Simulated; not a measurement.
**EuSn3: unfolded bands**

Wanted: the spectral function A(k,E) of EuSn3 along the parent's path. Spin–orbit coupling is left out of the bands unless a step names it.

Main program and level: unnamed code; DFT, LDA+U, plane-wave PAW, default files, scalar-relativistic, in the first sound run; inputs show where later runs differ.

## (1) The structure

The structure is cubic, space group Pm-3m (No. 221). The conventional cell has a = 4.764 Å, b = 4.764 Å, c = 4.764 Å, α = 90.00°, β = 90.00°, γ = 90.00°. Nearest to Eu lie 12 Sn at 3.37 Å. Nearest to Sn lie 4 Eu at 3.37 Å and 8 Sn at 3.37 Å. Farther neighbours are not listed.

## (2) Unfolding onto the small cell

The supercell folds the bands of 4 small cells together. Projecting each state on the small cell's wave vectors undoes that and gives the initial-state part of what angle-resolved photoemission maps, without matrix elements.

Contents of input.yaml:

```yaml
crystal:
  lattice:
    - [4.7644144033, 0.0, 0.0]
    - [0.0, 4.7644144033, 0.0]
    - [0.0, 0.0, 4.7644144033]
  atoms:
    - { symbol: Eu, position: [0.0, 0.0, 0.0], spin: 7.0 }
    - { symbol: Sn, position: [0.5, 0.0, 0.5] }
    - { symbol: Sn, position: [0.5, 0.5, 0.0] }
    - { symbol: Sn, position: [0.0, 0.5, 0.5] }
magnetization:
  spin_polarized: true
kpoints:
  mp_grid: { grid: [8, 8, 8] }
  band_path:
    path:
      - [[0.0, 0.0, 0.0], [0.0, 0.5, 0.0], [0.5, 0.5, 0.0], [0.0, 0.0, 0.0], [0.5, 0.5, 0.5], [0.0, 0.5, 0.0]]
      - [[0.5, 0.5, 0.5], [0.5, 0.5, 0.0]]
    npoints: 8
scf:
  occupations: { method: fermi_dirac, width: 0.05 }
  n_extra_bands: 10
hamiltonian:
  xc: lda
  pseudopotentials: { kind: paw }
  hubbard: [{ species: Eu, l: f, u_eff: 6 }]
output:
  forces: true
  stress: true
  dos:
    projected: true
    de: 0.05
    e_range: [-30, 12]
    nscf_kmesh: { grid: [10, 10, 10] }
  fatbands: true
  eigenstates:
    kpoints:
      - [0.0, 0.0, 0.0]
      - [0.0, 0.08333333, 0.0]
      - [0.0, 0.16666667, 0.0]
      - [0.0, 0.25, 0.0]
      - [0.0, 0.33333333, 0.0]
      - [0.0, 0.41666667, 0.0]
      # [... 44 more points ...]
      - [0.16666667, 0.0, 0.0]
      - [0.08333333, 0.0, 0.0]
    e_range: [-9.0, 4.0]
    unfold: { supercell_matrix: [[-1, 1, 1], [1, -1, 1], [1, 1, -1]] }
```

Started as:

```console
> dft run input.yaml --threads 4 --pin off --max-ram 10240MiB --backend cpu --events-out ev --progress --plain --runs-dir out
```

Numbers of over 12 decimals in the logs are rounded to 6 here.

The program printed:

```text
Eu: projections on atomic orbitals take those of the free atom [Kr 4d10] 4f7 5s2 5p6 5d0 6s2, of charge +0.00 (hamiltonian.pseudopotentials.projection_atoms); the dataset's partial waves leave at most 1.0e-3 of an orbital's norm unspanned inside its sphere
Sn: projections on atomic orbitals take those of the free atom [Kr] 4d10 5s2 5p2, of charge +0.00 (hamiltonian.pseudopotentials.projection_atoms); the dataset's partial waves leave at most 5.0e-6 of an orbital's norm unspanned inside its sphere
scf.n_extra_bands = 10 over 30 filled bands (N_el = 59.0): the run solves 40 bands
Engine: dft, aarch64-unknown-linux-gnu
Pseudopotentials: kind: paw
Pseudopotential: Eu, paw, valence charge 17, recommended cutoff 420 eV (normal), Eu.paw
Pseudopotential: Sn, paw, valence charge 14, recommended cutoff 420 eV (normal), Sn.paw
Functional definition: SPW92
  exchange = slater_x
  correlation = pw_c
Crystal: 4 atoms, lattice volume = 108.151 Å³
Basis set: ecut = 420 eV, 2103 PW (Γ)
Bands: 42, of which v1, the nominal top of the filled ones, is band 30 counted from 1 (29 counted from 0)
Symmetry: 48 space group operations
Space group: Pm-3m (ITA 221), of the structure as read, at distance tolerance 4.8e-5 Å
Magnetic group: BNS 221.92 (UNI 1594), of the structure as read, at distance tolerance 4.8e-5 Å
k-points: 35 of 512
Non-local potential: Eu, projectors of the file, l = 0: 3, l = 1: 2, l = 2: 2, l = 3: 3
Non-local potential: Sn, projectors of the file, l = 0: 2, l = 1: 2, l = 2: 2, l = 3: 2
PAW form: soft (Blöchl's): semilocal exchange-correlation on the pseudo side does not see the compensation charge
PAW frozen core: Eu, regenerated for the run's functional, and the local potential with it (the file was generated under x = pbe(κ = 0.804, μ = 0.219515), c = pbe(β = 0.066725))
PAW frozen core: Sn, regenerated for the run's functional, and the local potential with it (the file was generated under x = pbe(κ = 0.804, μ = 0.219515), c = pbe(β = 0.066725))
PAW one-centre angular grid: Eu, 590 points (default); XC on 64 Gauss nodes
PAW one-centre angular grid: Sn, 590 points (default); XC on 64 Gauss nodes
Initial density: superposition of atomic densities (chi_scale 0.1, normalization cell)
Initial wavefunctions: pseudopotential atomic-orbital guess
Functional: x = slater, c = lda
SCF iter   1: F=—  HF=-26204.926707 eV  |F-HF|=—  |Δ(HF+E_count)|=         —  Δρ=3.77e-2 (↑3.77e-2 ↓2.30e-2)  dr2=2.70e0  dr2_m=5.11e-1  M=6.969 μB ∫|m|=7.053 μB  β_m=0.30  ethr=3.10e-3  ⟨swp⟩=7.0  Hψ=12421  notcnv=0  defer=4
preconditioner: auto → Kerker (q_TF=auto, 2.466 Å⁻¹)  [metal: Δε(μ)=0.016 eV  Ē_g=18.115 eV  σ=0.050 eV  W_gap=0.08  n_scr=26 (ndim 8)  ℏωp=27.0 eV  f_vac=0.000  D(μ)=1.19/eV (n_scr^D=6)]
spin=Collinear: Kerker preconditioning applied to the charge; magnetization (m = ρ↑ − ρ↓) channel mixes plain (no charge-response kernel on spin).
SCF iter   2: F=—  HF=-26205.426989 eV  |F-HF|=—  |Δ(HF+E_count)|=   5.00e-1  Δρ=1.92e-2 (↑1.92e-2 ↓1.57e-2)  dr2=8.76e-1  dr2_m=1.95e-1  M=6.942 μB ∫|m|=7.006 μB  β_m=0.42  ethr=3.10e-3  ⟨swp⟩=3.1  Hψ=5007  notcnv=0
SCF iter   3: F=—  HF=-26205.828060 eV  |F-HF|=—  |Δ(HF+E_count)|=   4.01e-1  Δρ=1.71e-2 (↑1.71e-2 ↓6.93e-3)  dr2=6.76e-1  dr2_m=7.04e-2  M=7.027 μB ∫|m|=7.112 μB  β_m=0.48  ethr=1.48e-3  ⟨swp⟩=3.0  Hψ=5243  notcnv=0
SCF iter   4: F=—  HF=-26206.101363 eV  |F-HF|=—  |Δ(HF+E_count)|=   2.73e-1  Δρ=4.75e-3 (↑4.75e-3 ↓2.49e-3)  dr2=1.00e-1  dr2_m=5.20e-3  M=7.052 μB ∫|m|=7.151 μB  β_m=0.66  ethr=1.15e-3  ⟨swp⟩=3.8  Hψ=7452  notcnv=0
SCF iter   5: F=—  HF=-26206.083163 eV  |F-HF|=—  |Δ(HF+E_count)|=   1.82e-2  Δρ=1.30e-3 (↑1.30e-3 ↓1.07e-3)  dr2=1.47e-2  dr2_m=3.12e-4  M=7.043 μB ∫|m|=7.138 μB  β_m=0.83  ethr=1.69e-4  ⟨swp⟩=3.8  Hψ=5410  notcnv=0
SCF iter   6: F=—  HF=-26206.088213 eV  |F-HF|=—  |Δ(HF+E_count)|=   5.05e-3  Δρ=1.33e-3 (↑1.33e-3 ↓2.77e-4)  dr2=1.91e-3  dr2_m=3.42e-4  M=7.032 μB ∫|m|=7.120 μB  β_m=0.89  ethr=2.48e-5  ⟨swp⟩=3.1  Hψ=6239  notcnv=0
SCF iter   7: F=—  HF=-26206.088390 eV  |F-HF|=—  |Δ(HF+E_count)|=   1.77e-4  Δρ=1.07e-3 (↑1.07e-3 ↓8.80e-5)  dr2=1.26e-3  dr2_m=2.73e-4  M=7.029 μB ∫|m|=7.115 μB  β_m=0.94  ethr=3.23e-6  ⟨swp⟩=2.0  Hψ=4121  notcnv=0
SCF iter   8: F=—  HF=-26206.088786 eV  |F-HF|=—  |Δ(HF+E_count)|=   3.96e-4  Δρ=3.49e-4 (↑3.49e-4 ↓3.70e-5)  dr2=1.67e-4  dr2_m=3.11e-5  M=7.029 μB ∫|m|=7.114 μB  β_m=0.97  ethr=2.13e-6  ⟨swp⟩=2.6  Hψ=5698  notcnv=0
SCF iter   9: F=—  HF=-26206.088933 eV  |F-HF|=—  |Δ(HF+E_count)|=   1.47e-4  Δρ=1.35e-4 (↑1.35e-4 ↓1.60e-5)  dr2=2.36e-5  dr2_m=4.18e-6  M=7.028 μB ∫|m|=7.114 μB  β_m=0.98  ethr=2.83e-7  ⟨swp⟩=2.0  Hψ=5546  notcnv=0
Bands: 40, of which v1, the nominal top of the filled ones, is band 30 counted from 1 (29 counted from 0)
Initial density: handed on by an earlier stage of this run
iter 1 solved again at ethr=6.58e-8 eV; its pass at ethr=1.69e-6 eV (dr2=3.88e-5 eV) is discarded
SCF iter   1: F=—  HF=-26206.088985 eV  |F-HF|=—  |Δ(HF+E_count)|=         —  Δρ=3.03e-4 (↑3.03e-4 ↓1.97e-5)  dr2=1.09e-4  dr2_m=2.20e-5  M=7.027 μB ∫|m|=7.112 μB  ethr=6.58e-8  ⟨swp⟩=2.2  Hψ=23005  notcnv=0
iteration 1: the SCF starts in the orbital order of the open f shells that the search before it chose, by its bands or by converging an SCF in each of two, with that order's moments; no other order was found more than 0.2 meV higher (one found slightly lower counts as degenerate)
preconditioner: auto → Kerker (q_TF=auto, 2.466 Å⁻¹)  [metal: Δε(μ)=0.057 eV  Ē_g=18.626 eV  σ=0.050 eV  W_gap=0.28  n_scr=26 (ndim 8)  ℏωp=27.0 eV  f_vac=0.000  D(μ)=1.05/eV (n_scr^D=6)]
spin=Collinear: Kerker preconditioning applied to the charge; magnetization (m = ρ↑ − ρ↓) channel mixes plain (no charge-response kernel on spin).
SCF iter   2: F=—  HF=-26206.089174 eV  |F-HF|=—  |Δ(HF+E_count)|=   1.89e-4  Δρ=6.17e-4 (↑6.17e-4 ↓1.11e-4)  dr2=6.34e-4  dr2_m=7.20e-5  M=7.029 μB ∫|m|=7.115 μB  β_m=0.30  ethr=6.58e-8  ⟨swp⟩=3.1  Hψ=6426  notcnv=0
SCF iter   3: F=—  HF=-26206.089003 eV  |F-HF|=—  |Δ(HF+E_count)|=   1.71e-4  Δρ=1.20e-4 (↑1.20e-4 ↓7.48e-5)  dr2=8.88e-5  dr2_m=7.40e-7  M=7.028 μB ∫|m|=7.113 μB  β_m=0.33  ethr=6.58e-8  ⟨swp⟩=2.3  Hψ=5410  notcnv=0
SCF iter   4: F=—  HF=-26206.088988 eV  |F-HF|=—  |Δ(HF+E_count)|=   1.52e-5  Δρ=5.32e-5 (↑3.78e-5 ↓5.32e-5)  dr2=2.66e-5  dr2_m=4.17e-7  M=7.027 μB ∫|m|=7.113 μB  β_m=0.66  ethr=6.58e-8  ⟨swp⟩=2.0  Hψ=3501  notcnv=0
SCF iter   5: F=—  HF=-26206.088979 eV  |F-HF|=—  |Δ(HF+E_count)|=   8.93e-6  Δρ=2.60e-5 (↑2.60e-5 ↓1.20e-5)  dr2=1.42e-6  dr2_m=1.56e-7  M=7.027 μB ∫|m|=7.112 μB  β_m=0.83  ethr=4.50e-8  ⟨swp⟩=2.0  Hψ=3366  notcnv=0
SCF iter   6: F=-26206.088979 eV  HF=-26206.088979 eV  |F-HF|=2.13e-8  |Δ(HF+E_count)|=   1.06e-7  Δρ=2.72e-6 (↑2.18e-6 ↓2.72e-6)  dr2=3.66e-8  dr2_m=1.32e-9  M=7.027 μB ∫|m|=7.112 μB  ethr=1.69e-10  ⟨swp⟩=6.6  Hψ=15469  notcnv=0
SCF 1 converged in 6 iterations: F = -26206.088979 eV  dr2 = 3.66e-8
  greatest PAW one-centre occupation: 1.000 electrons in one spin orbital (limit 2), on the Eu atom at site 0 (counted from 0), in its partial waves of l = 0
NSCF: frozen V_eff on 50 k-points
NSCF: frozen V_eff on 56 k-points
[...]
SCF converged after 15 iterations (9 of them in the search for the orbital order of the open f shells)
Magnetization: 7.0272 μB (33.0136 up, 25.9864 down)
Absolute magnetization: 7.1104 μB (∫|ρ↑−ρ↓|, with the PAW one-centre terms)
Spin contamination: 0.0260 ħ² per cell (⟨S²⟩ above its minimum at these occupations)
Per-site moments (μB) at R_I (Å): [(6.909967, 1.389692), (-0.00329889, 1.389692), (-0.00329889, 1.389692), (-0.00329889, 1.389692)]
Free energy (F): -26206.088979 eV
Harris-Foulkes:  -26206.088979 eV  (|F-HF|=2.13e-8)
Internal energy: -26206.079924 eV  (E = F + TS)
E sigma→0 (E₀):  -26206.084451 eV
Entropy (-TS):   -0.009055 eV (-2.264 meV/atom)
Fermi energy:    11.495375 eV
--- Per-component energies (eV) ---
  E_band       = -218.682292
  E_kinetic    = 916.935307
  E_local      = -4246.608698  (includes V_loc(G=0)·N_el)
  E_nonlocal   = 398.725813
  E_hartree    = 2262.623929
  E_xc         = -1314.413459
  E_vxc        = -500.349277  (∫ρ·V_xc dr)
  E_hubbard    = 0.207391  (on-site DFT+U / exact-exchange correction)
  E_vhub       = -20.449714  (the Hubbard potential's part of the band-sum identity)
  E_paw        = -18173.442418  (= ΣΔE_a)
  E_vpaw       = -1292.182384  (= ΣTr[D̂ρ^β])
  E_aug_tail   = -0.000001  (compensation charges beyond the density's cutoff)
  E_ewald      = -6052.517369
  E_core_change = 2.409583  (= ΣΔE_core)
  E_smearing   = -0.009055  (= −TS)
  E_closure    = 0.000000  (closes the sum)
  Σ components = -26206.088979   (vs F -26206.088979, Δ=0.00e0)
--- Forces (eV/Å), atoms counted from 1 ---
  atom   1  Eu     0.00000000     0.00000000     0.00000000
  atom   2  Sn     0.00000000    -0.00000000    -0.00000000
  atom   3  Sn    -0.00000000    -0.00000000     0.00000000
  atom   4  Sn     0.00000000     0.00000000    -0.00000000
  max |Σ_I F_I| component: 7.20e-29 eV/Å
--- Stress (GPa, compression-positive) ---
       -3.056159      -0.000000       0.000000
       -0.000000      -3.056159       0.000000
        0.000000       0.000000      -3.056159
  P = ⅓ Tr σ = -3.0562 GPa (-30.562 kbar)
--- Band table (eV; the first three rows and the last of 70) ---
  k-point 0 ↑: bands = [... 26 lower, 9.3089, 9.3089, 9.3810, 9.7093, 9.7093, 9.7093, 13.4842, 13.7289, ... 6 higher]
  k-point 1 ↑: bands = [... 26 lower, 9.3137, 9.3235, 9.3792, 9.6938, 9.6938, 9.8207, 12.5397, 12.8829, ... 6 higher]
  k-point 2 ↑: bands = [... 26 lower, 9.3244, 9.3748, 9.3760, 9.6343, 9.6343, 10.2927, 11.3712, 12.2512, ... 6 higher]
  k-point 34 ↓: bands = [... 26 lower, 13.6043, 16.2213, 16.2213, 16.9153, 16.9153, 16.9153, 17.0313, 17.0313, ... 6 higher]
Occupation matrices written to <dir>
```

Wall time 37 s (4 threads of Arm Neoverse V1, shared host); peak memory 0.72 GiB; 2.2 min of CPU time.

The column dr2 measures how far the density is from self-consistency, as an energy; F and HF (Harris–Foulkes) agree once it is small.

Numbers from this step:

- free energy: -26206.0890 eV
- energy at zero smearing: -26206.0845 eV
- smearing term TS: 0.009055 eV
- Fermi energy: 11.50 eV
- magnetization: 7.027 μB
- absolute magnetization: 7.110 μB
- site moments: 6.910, -0.003299, -0.003299, -0.003299 μB
- symmetry operations: 48
- pressure: -3.056 GPa
- zero of energy: Fermi level
- share of occupied states in no projected shell: 0.0013 of the occupied states in the window
- DOS at the Fermi level: 0.5464 states/eV/cell

A(k,E), total, spin up over k along the path and E. Zero: Fermi level.

Ten even steps from '0' (0.00 eV⁻¹) to '9' (2.61 eV⁻¹), each cell a mean:
```
112124631000002111101001100115
000001320000011000000010100003
000001121101121000000000111011
000111000011320000000000022120
000220010001100000000000013210
000110000000000000010000011110
000010001012100000000000011200
010012112243111001011000122211
433334556854333343335444455555
455666568876665544666666789865
111112443311111111112333322244
000000110010000000000111200001
000000000001000000000001000000
000000000000000000000010000000
000000100000000000000000002211
000000220000000000000000010012
000001001100000000000000100000
000001000110000000000001100000
000010000012000000000132000000
000010000001000000000210000000
000100000000100000001000000000
000000000000110000001000000000
```
Columns: k along the path (Å⁻¹) from 0 to 5.92 (not evenly spaced); rows upwards: E (eV) from -8.71 to 2.55.

A(k,E), total, spin dn over k along the path and E. Zero: Fermi level.

Values in eV⁻¹, 12 rows by 16 columns, each cell a mean:
```
0.08 0.19 0.14 0.74 0.15 0.07 0.07 0.45 0.09 0.19 0.06 0.15 0.23 0.25 0.13 0.54
0.04 0.17 0.27 0.45 0.25 0.24 0.49 0.39 0.04 0.04 0.15 0.02 0.08 0.40 0.28 0.49
0.02 0.26 0.46 0.07 0.25 0.13 0.37 0.09 0.02 0.03 0.14 0.01 0.02 0.28 0.65 0.22
0.01 0.06 0.24 0.05 0.26 0.37 0.45 0.05 0.02 0.03 0.17 0.02 0.03 0.28 0.41 0.08
0.03 0.03 0.22 0.23 0.62 0.89 0.10 0.07 0.03 0.03 0.21 0.09 0.10 0.59 0.46 0.22
0.07 0.04 0.08 0.64 0.65 0.29 0.03 0.07 0.07 0.05 0.09 0.59 0.56 0.51 0.61 0.73
0.01 0.01 0.02 0.07 0.07 0.17 0.15 0.03 0.01 0.02 0.05 0.12 0.26 0.10 0.08 0.08
0.00 0.01 0.02 0.12 0.05 0.04 0.07 0.01 0.00 0.00 0.01 0.14 0.12 0.14 0.38 0.19
0.01 0.00 0.08 0.48 0.32 0.06 0.02 0.01 0.01 0.01 0.01 0.03 0.05 0.26 0.10 0.39
0.00 0.01 0.25 0.08 0.17 0.35 0.10 0.03 0.00 0.00 0.02 0.11 0.33 0.12 0.04 0.06
0.00 0.04 0.30 0.02 0.02 0.13 0.31 0.02 0.00 0.00 0.04 0.48 0.33 0.09 0.06 0.02
0.00 0.13 0.09 0.01 0.01 0.03 0.32 0.14 0.00 0.00 0.24 0.15 0.04 0.09 0.05 0.01
```
Columns: k along the path (Å⁻¹) from 0 to 5.92 (not evenly spaced); rows upwards: E (eV) from -8.71 to 2.55.

Electronic bands along the path, in eV, zero at the Fermi level; # counts the bands kept:

```tsv
point	up #13	up #14	up #15	up #16	down #6	down #7	down #8	down #9
Γ	-1.80	1.97	2.22	2.22	-2.47	1.95	1.95	1.95
halfway	-1.22	-0.14	0.74	0.74	-1.30	-0.11	0.74	0.74
X	-1.45	0.28	0.32	0.32	-1.22	0.25	0.25	0.48
halfway	-1.09	-0.49	-0.04	1.13	-1.25	-0.39	0.03	1.24
M	-1.03	-0.68	0.26	1.02	-0.82	-0.67	0.11	0.96
halfway	-1.53	-0.10	0.35	1.21	-1.52	0.02	0.34	1.26
Γ	-1.80	1.97	2.22	2.22	-2.47	1.95	1.95	1.95
halfway	-1.54	-0.25	0.66	0.66	-1.54	-0.25	0.70	0.70
R	-2.10	-2.02	1.63	3.80	-2.73	-2.73	2.09	4.71
halfway	-1.93	-0.93	1.11	2.04	-2.30	-0.89	1.14	2.44
X	-1.45	0.28	0.32	0.32	-1.22	0.25	0.25	0.48
jump to R	-2.10	-2.02	1.63	3.80	-2.73	-2.73	2.09	4.71
halfway	-1.99	-1.96	2.61	2.84	-2.06	-2.06	2.98	2.98
M	-1.03	-0.68	0.26	1.02	-0.82	-0.67	0.11	0.96
```

Of the projections kept (Eu s, Eu d, Eu f, Sn s, Sn p, not projected), the largest for each band there; the rest of the weight can lie on other orbitals:

```tsv
point	up #13	up #14	up #15	up #16	down #6	down #7	down #8	down #9
Γ	Eu f 0.69	not projected 0.39	Sn p 0.97	Sn p 0.97	Sn p 0.97	Sn p 0.95	Sn p 0.95	Sn p 0.95
X	Eu d 0.57	Sn p 0.42	Sn p 0.92	Sn p 0.92	Eu d 0.53	Sn p 0.95	Sn p 0.95	Sn p 0.43
M	Sn p 0.55	Sn p 0.70	Sn p 0.94	Sn p 0.71	Sn p 0.59	Sn p 0.69	Sn p 0.96	Sn p 0.74
Γ	Eu f 0.69	not projected 0.39	Sn p 0.97	Sn p 0.97	Sn p 0.97	Sn p 0.95	Sn p 0.95	Sn p 0.95
R	Eu f 0.95	Eu f 0.95	Eu s 0.97	Eu d 0.99	Sn p 0.94	Sn p 0.94	Eu s 0.97	Eu d 0.98
X	Eu d 0.57	Sn p 0.42	Sn p 0.92	Sn p 0.92	Eu d 0.53	Sn p 0.95	Sn p 0.95	Sn p 0.43
```

Peaks of A(k,E) at the labelled points: for each region the eleven nearest the zero at most, each over 6 % of that point's highest, and the highest may be left out; weight and spread sum the levels within three half widths or 0.3 eV, so near peaks share levels. Peaks of the spectral function:

```tsv
point	weight on	E (eV)	A (1/eV)	weight near the peak	rms spread of levels (eV)
Γ	total	-2.79	0.653	1.053	0.272
Γ	total	-2.17	1.777	1.65	0.208
Γ	total	-1.83	1.346	1.549	0.187
Γ	total	2.35	1.004	0.708	0.136
X	total	-5.17	2.119	1.327	0.022
X	total	-2.79	2.051	2.649	0.253
X	total	-2.43	2.57	2.891	0.264
X	total	-2.21	2.55	2.783	0.265
X	total	-1.83	1.864	1.817	0.192
X	total	2.23	3.779	3.431	0.169
U	total	-6.03	1.482	0.984	0.103
U	total	-2.13	4.324	3.866	0.217
U	total	0.35	0.512	0.297	0.164
U	total	1.23	0.748	0.499	0.201
U	total	1.77	0.391	0.571	0.264
K	total	-6.03	1.482	0.984	0.103
K	total	-2.13	4.324	3.866	0.217
K	total	0.35	0.512	0.297	0.164
K	total	1.23	0.748	0.499	0.201
K	total	1.77	0.391	0.571	0.264
L	total	-7.03	2.385	1.5	0.016
L	total	-4.61	0.839	0.5	0.034
L	total	-2.77	1.981	1.5	0.121
L	total	-2.09	2.912	1.75	0.029
L	total	1.65	0.484	0.5	0.231
L	total	2.09	0.485	0.5	0.231
W	total	-8.11	0.416	0.255	0.034
W	total	-4.69	1.383	0.989	0.085
W	total	-2.21	5.111	3.698	0.115
W	total	-1.43	1.58	1.212	0.237
W	total	0.29	2.664	1.708	0.067
W	total	1.01	1.375	0.884	0.214
```

The DOS has structure finer than the step of the table below, so its rows give means over 1 eV, whole bins alone (the curve runs from -22.8 to 2.27 eV). Peaks (eV: height): total -21.2: 171, -19.3: 26.5, -17.1: 23.0, -2.1: 34.5; Sn 5p -2.3: 2.40, -1.1: 2.02, 0.5: 1.84, 1.1: 1.95; Eu 4f -2.1: 32.0; Sn 5s -8.8: 0.786, -7.1: 2.05, -0.5: 0.362, 1.2: 0.416; Eu 5d -1.8: 0.614, -1.1: 0.681, 1.1: 0.617, 1.8: 0.617.

* holds the states left over by the projection beside any projected weight of its own. Table of DOS by E, zero at the Fermi level; means over each step; 7 of 9 lines; values in states/eV/cell:

```tsv
E (eV)	total	Sn 5p	Eu 4f	Sn 5s	Eu 5d	Eu 6s	Eu 6p*
-22	0	0	0	0	0	0	0
-21	30.0	0.0235	0.00124	0.00495	0.0196	0.00377	0
-20	0	0	0	0	0	0	0
-19	3.00	0.0544	0	0.00884	0.00280	0.00130	0
-18	0	0	0	0	0	0	0
-17	3.00	0.0780	0	0.0157	0.00406	0.00208	0
-16	0	0	0	0	0	0	0
-15	0	0	0	0	0	0	0
-14	0	0	0	0	0	0	0
-13	0	0	0	0	0	0	0
-12	0	0	0	0	0	0	0
-11	0	0	0	0	0	0	0
-10	0.324	0.0407	4.4e-5	0.197	0.00545	0.0770	0.00357
-9	1.02	0.226	3.9e-4	0.623	0.0694	0.0734	0.0220
-8	0.907	0.209	6.6e-4	0.524	0.128	0.0312	0.0133
-7	2.07	0.355	0.00708	1.39	0.249	0.0372	0.0303
-6	1.26	0.194	0.0112	0.869	0.169	0.00741	0.00965
-5	0.424	0.0336	0.00722	0.330	0.0495	4.4e-4	0.00208
-4	0.500	0.383	0.0145	0.0253	0.0373	0.0335	0.00522
-3	2.10	1.42	0.252	0.122	0.181	0.0875	0.0306
-2	9.13	1.95	6.48	0.121	0.499	0.0237	0.0487
-1	2.46	1.49	0.167	0.255	0.478	0.0283	0.0349
0	1.71	1.09	0.0370	0.186	0.332	0.0260	0.0345
1	2.23	1.41	0.0292	0.271	0.414	0.0329	0.0707
```

Simulated valence spectra by photon energy, shown to 13 eV, since a deeper line would dwarf them at some energies; the 100 % can be that line's tail at the edge; this run's widths, added to any smearing of the DOS itself: Gaussian 0.15 eV, Lorentzian 0.1 eV. The intensity by binding energy, zero at the Fermi level; values in % of the maximum within 13 eV:

```tsv
binding energy (eV)	21.2 eV	100 eV	150 eV	1486.7 eV	8047.8 eV
-1.0	0.421	0.0739	0.0721	0.106	0.448
-0.5	0.821	0.108	0.106	0.164	0.798
0.0	6.87	0.251	0.239	0.664	5.57
0.5	36.1	0.901	0.838	3.22	32.7
1.0	37.9	1.61	1.54	3.89	31.9
1.5	38.8	4.00	3.94	6.10	30.5
2.0	75.2	56.0	56.0	57.1	69.6
2.5	42.0	11.4	11.3	13.5	39.9
3.0	23.9	2.15	2.11	3.79	25.5
3.5	16.4	0.749	0.722	1.92	17.3
4.0	4.06	0.283	0.275	0.599	4.82
4.5	0.931	0.142	0.138	0.245	1.85
5.0	2.23	0.211	0.192	0.724	12.1
5.5	7.00	0.327	0.283	1.57	28.2
6.0	9.22	0.342	0.289	1.86	33.8
6.5	12.4	0.388	0.319	2.36	43.4
7.0	17.8	0.539	0.434	3.56	67.3
7.5	8.86	0.267	0.217	1.76	32.9
8.0	7.88	0.172	0.137	1.19	21.1
8.5	8.11	0.210	0.167	1.48	27.3
9.0	5.66	0.212	0.171	1.46	28.6
9.5	2.39	0.131	0.105	0.863	17.2
10.0	0.733	0.0770	0.0612	0.472	9.42
10.5	0.148	0.0225	0.0163	0.1000	1.17
11.0	0.0940	0.0185	0.0126	0.0784	0.643
11.5	-	0.0176	0.0112	0.0772	0.553
12.0	-	0.0174	0.0105	0.0805	0.537
12.5	-	0.0177	0.00999	0.0865	0.558
```

Maxima picked by a test of local sharpness, so broad peaks and shoulders can be missing; peaks within 0.45 eV of a curve's cut are left out. Valence peaks, by row:

```tsv
photon energy (eV)	binding energy (eV)	height (% of the maximum within 13 eV)	main shell	its share (%)
21.2	8.25	8.266	Eu 5d	70.98
21.2	7.05	18.11	Eu 5d	74.31
21.2	2.15	100	Eu 4f	57.24
21.2	1.15	46.06	Eu 5d	56.19
21.2	0.5	36.69	Eu 5d	55.04
100	21.2	130.4	Sn 4d	99.94
100	19.3	4.366	Eu 5p	91.71
100	2.15	100	Eu 4f	99.74
150	21.2	30.22	Sn 4d	99.78
150	2.15	100	Eu 4f	99.81
1487	21.2	827.3	Sn 4d	99.92
1487	19.3	46.01	Eu 5p	94.86
1487	17.15	42.87	Eu 5p	97.99
1487	2.15	100	Eu 4f	97.13
8048	21.2	2288	Sn 4d	99.53
8048	19.3	801.2	Eu 5p	98.85
8048	17.15	768.8	Eu 5p	99.14
8048	8.85	31.17	Sn 5s	84.64
8048	7.1	70.91	Sn 5s	88.63
8048	2.15	100	Eu 4f	67.68
8048	1.15	38.07	Sn 5p	56.31
8048	0.5	33.32	Sn 5p	54.4
```

(Part 1 of 2 ends here.)

[Logs are printed without paths, hosts, clocks, repeated set-up lines and the standing remarks that a program may print on its own settings, such as how far it seeks lower states.]

[Hosts, paths, dates, database ids (printed as entryN), source tags and the programs' standing remarks are cut or masked in the printed files.]

[Maps of the electrostatic potential energy from the program leave out the sawtooth potential of an applied field or a dipole correction, so their vacuum need not be flat; work functions include it.]
